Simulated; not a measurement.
# Debugging a many-body input for Cu2O (Cuprite)

A first try at the G0W0 gap of Cu2O (Cuprite), what the program said, and an input that works.

Main program and level: unnamed code; G0W0 on LDA, plane waves, PAW.

The database entry behind the starting cell differs from later determinations by our own check (0.1 to 0.3 % short, probably kX units), so it need not match the best structure at ambient conditions.

In doubt: one-shot GW on d or f shells is unsure, so the values of those runs are not to be relied on.

### Step 1. The structure

The structure is cubic, space group Pn-3m (No. 224). The conventional cell has a = 4.260 Å, b = 4.260 Å, c = 4.260 Å, α = 90.00°, β = 90.00°, γ = 90.00°. Nearest to Cu lie 2 O at 1.84 Å. Nearest to O lie 4 Cu at 1.84 Å. Farther neighbours and most contacts between anions are not listed.

The cell and positions come from the Crystallography Open Database and are kept as given unless a step says otherwise. The default PAW set here is soft_2. Its files were made with PBE.

### Step 2. First try

input.yaml reads:

```yaml
crystal:
  lattice:
    - [4.26, 0.0, 0.0]
    - [0.0, 4.26, 0.0]
    - [0.0, 0.0, 4.26]
  atoms:
    - { symbol: Cu, position: [0.25, 0.25, 0.25] }
    - { symbol: Cu, position: [0.25, 0.75, 0.75] }
    - { symbol: Cu, position: [0.75, 0.75, 0.25] }
    - { symbol: Cu, position: [0.75, 0.25, 0.75] }
    - { symbol: O, position: [0.0, 0.0, 0.0] }
    - { symbol: O, position: [0.5, 0.5, 0.5] }
kpoints:
  mp_grid: { grid: [4, 4, 4] }
hamiltonian:
  xc: lda
scf:
  occupations: { method: fixed }
gw:
  n_empty_bands: 81
  ecut_chi: 3000
  qp_bands: [v2, c2]
  qp_kpoints: band_edges
  screening: { model: contour_deformation }
  ecutfock_ratio: 1
```

On the command line:

```bash
> dft run input.yaml --threads 3 --pin off --max-ram 92160MiB --backend cpu --events-out ev --progress --plain --runs-dir out
```

Numbers of over 12 decimals in the logs are rounded to 6 here.

The log of the run:

```text
Error: inconsistent input (gw.ecut_chi, gw.ecutfock_ratio, basis.ecutwfc): ecut_chi = 3000.000 eV exceeds the pair-density box cutoff, ecutfock_ratio times the 420.000 eV up to which the run holds plane waves, 420.000 eV; raise gw.ecutfock_ratio or lower gw.ecut_chi
```

Elapsed: 0.11 s, on 3 threads of AMD EPYC 7R13 (Zen 3), shared host; peak memory 0.088 GiB.

**Diagnosis.**

The program refused the input before any cycle.

The program's message: “Error: inconsistent input (gw.ecut_chi, gw.ecutfock_ratio, basis.ecutwfc): ecut_chi = 3000.000 eV exceeds the pair-density box cutoff, ecutfock_ratio times the 420.000 eV up to which the run holds pla …”

The fault: screening cutoff above the basis. The screening basis can't pass the cutoff that the input grants to pair densities.

### Step 3. A better input

G0W0 replaces the xc potential by the self-energy, built once from these orbitals. Only a window of levels is corrected, while the sums run over the empty bands that the input names.

Edit input.yaml of step 2 so:

```diff
@@ -19,4 +19,4 @@
 gw:
-  n_empty_bands: 81
-  ecut_chi: 3000
+  n_empty_bands: 322
+  ecut_chi: 150
   qp_bands: [v2, c2]
@@ -24,2 +24 @@
   screening: { model: contour_deformation }
-  ecutfock_ratio: 1
```

On the command line:

```bash
> dft run input.yaml --threads 3 --pin off --max-ram 92160MiB --backend cuda --events-out ev --progress --plain --runs-dir out --devices 1 --max-vram 13GiB
```

The log of the run:

```text
GPUs: using 1 of 1 available (devices: 1).
[...]
device memory: the entry about to start is reckoned to put 1.6 GiB on a device that reports 24.5 GiB free (of which the cap on the GPU budget leaves the run 13.0 GiB)
GPU FFT provider: cuFFT
GPU libraries: cuBLAS 13.8.2, cuFFT 12.4.0, cuSOLVER 12.3.4
Crystal: 6 atoms, lattice volume = 77.309 Å³
Basis set: ecut = 420 eV, 1503 PW (Γ)
Bands: 53, of which v1, the nominal top of the filled ones, is band 44 counted from 1 (43 counted from 0)
Symmetry: 48 space group operations
[...]
k-points: 10 of 64
[...]
GPU buffer pool allocated for 27000 grid points (all kernels)
GPU transforms: local potential and band sums: pruned to the plane-wave sphere, on 30×30×30
[...]
SCF iter   1: F=—  HF=-27330.521978 eV  |F-HF|=—  |Δ(HF+E_count)|=         —  Δρ=2.32e-2  dr2=2.48e-1  ethr=1.77e-3  ⟨swp⟩=4.8  Hψ=1717  notcnv=0  defer=61
[...]
0    43     10.5412   -41.0392     6.2942   -34.7248  0.6595    10.5211    10.5211  root
     0    44     10.5412   -41.0392     6.2942   -34.7248  0.6595    10.5211    10.5211  root
     0    45     11.0787   -31.0390    -1.5611   -33.4256  0.6769    11.9249    11.9043  root
     0    46     11.7399    -6.9296    -3.6277   -10.8428  0.7701    12.0275    12.0253  root
     1    43     10.3877   -40.7790     6.2806   -34.4873  0.6564    10.3766    10.3766  root
     1    44     10.3877   -40.7790     6.2806   -34.4873  0.6564    10.3766    10.3766  root
     1    45     11.6062   -28.2349    -2.0885   -31.1167  0.6843    12.4215    12.3994  root
     1    46     12.6618   -10.1361    -3.3304   -13.7890  0.7558    12.9875    12.9843  root
[...]
9    43      9.9741   -41.5416     7.1227   -34.3285  0.6464     9.8832     9.8836  root
     9    44      9.9741   -41.5416     7.1227   -34.3285  0.6464     9.8832     9.8836  root
     9    45     12.9559    -9.2536    -3.8804   -13.5911  0.7473    13.4210    13.4131  root
     9    46     12.9559    -9.2536    -3.8804   -13.5911  0.7473    13.4210    13.4131  root
[key lines of the parts left out:]
SCF converged after 8 iterations
Free energy (F): -27330.460432 eV
Fermi energy:    10.541235 eV
```

It took 22 s on 1 × NVIDIA H100 80GB HBM3 (shared by 6 runs) with 3 threads; peak memory 1.4 GiB.

This step gave:

| Item | Value |
| --- | --- |
| bands summed | 366 |
| RPA ε∞ on this mesh (eigenvalues) | 11.37, 11.37, 11.37 |
| plane waves in the screening matrix | 341 |
| q-points in the mesh | 64 |
| G0W0 gap on the mesh | 1.383 eV |
| k of the valence top | 0, 0, 0 |
| k of the conduction bottom | 0, 0, 0 |
| starting gap on the mesh | 0.5375 eV |
| Z at the valence top | 0.6595 |
| Z at the conduction bottom | 0.6769 |
| least direct G0W0 gap on the computed points | 1.383 eV |

The gap on the mesh goes from 0.54 eV to 1.38 eV, a correction of +0.85 eV. Between the two edge states, bare exchange in place of the xc potential would open the gap by 8.70 eV, and correlation takes back 7.86 eV.

### Step 4. Outcome

| Property | Result |
| --- | --- |
| first try | refused after 0.11 s |
| better run | G0W0 gap on the mesh 1.38 eV (4×4×4 mesh, 322 empty bands, screening to 150 eV) |

**Reading.** The second run differs in: empty bands, screening cutoff (eV) and ecutfock ratio. Bands and cutoff are finite, so the gap is not at the basis limit. The miss can reach some tenths of an eV and take either sign; the mesh is an error of its own. The 4×4×4 mesh is coarse for this cell (its supercell is 17 Å along the shortest edge). The RPA ε∞ on it, from the LDA start, is 11.37; such meshes misread the long-range screening, most where the gap is narrow. A d shell, filled or nearly so, lies near the gap. One-shot GW converges very slowly in bands there, not always from below, and on a semilocal start the gap tends to come out low; starts rich in exact exchange can overshoot instead.

[Paths, hosts, dates, memory and timing lines, banners, echoed tables and standing remarks are left out of the program output.]

[Logs are printed without paths, hosts, clocks, repeated set-up lines and the standing remarks that a program may print on its own settings, such as how far it seeks lower states.]

[Runs of the session that timed out or met a known fault of the program may be left out.]

[Cells called generated may have been cut or substituted from an entry of the Crystallography Open Database or the Materials Project.]

[Hosts, paths, dates, database ids (printed as entryN), source tags and the programs' standing remarks are cut or masked in the printed files.]
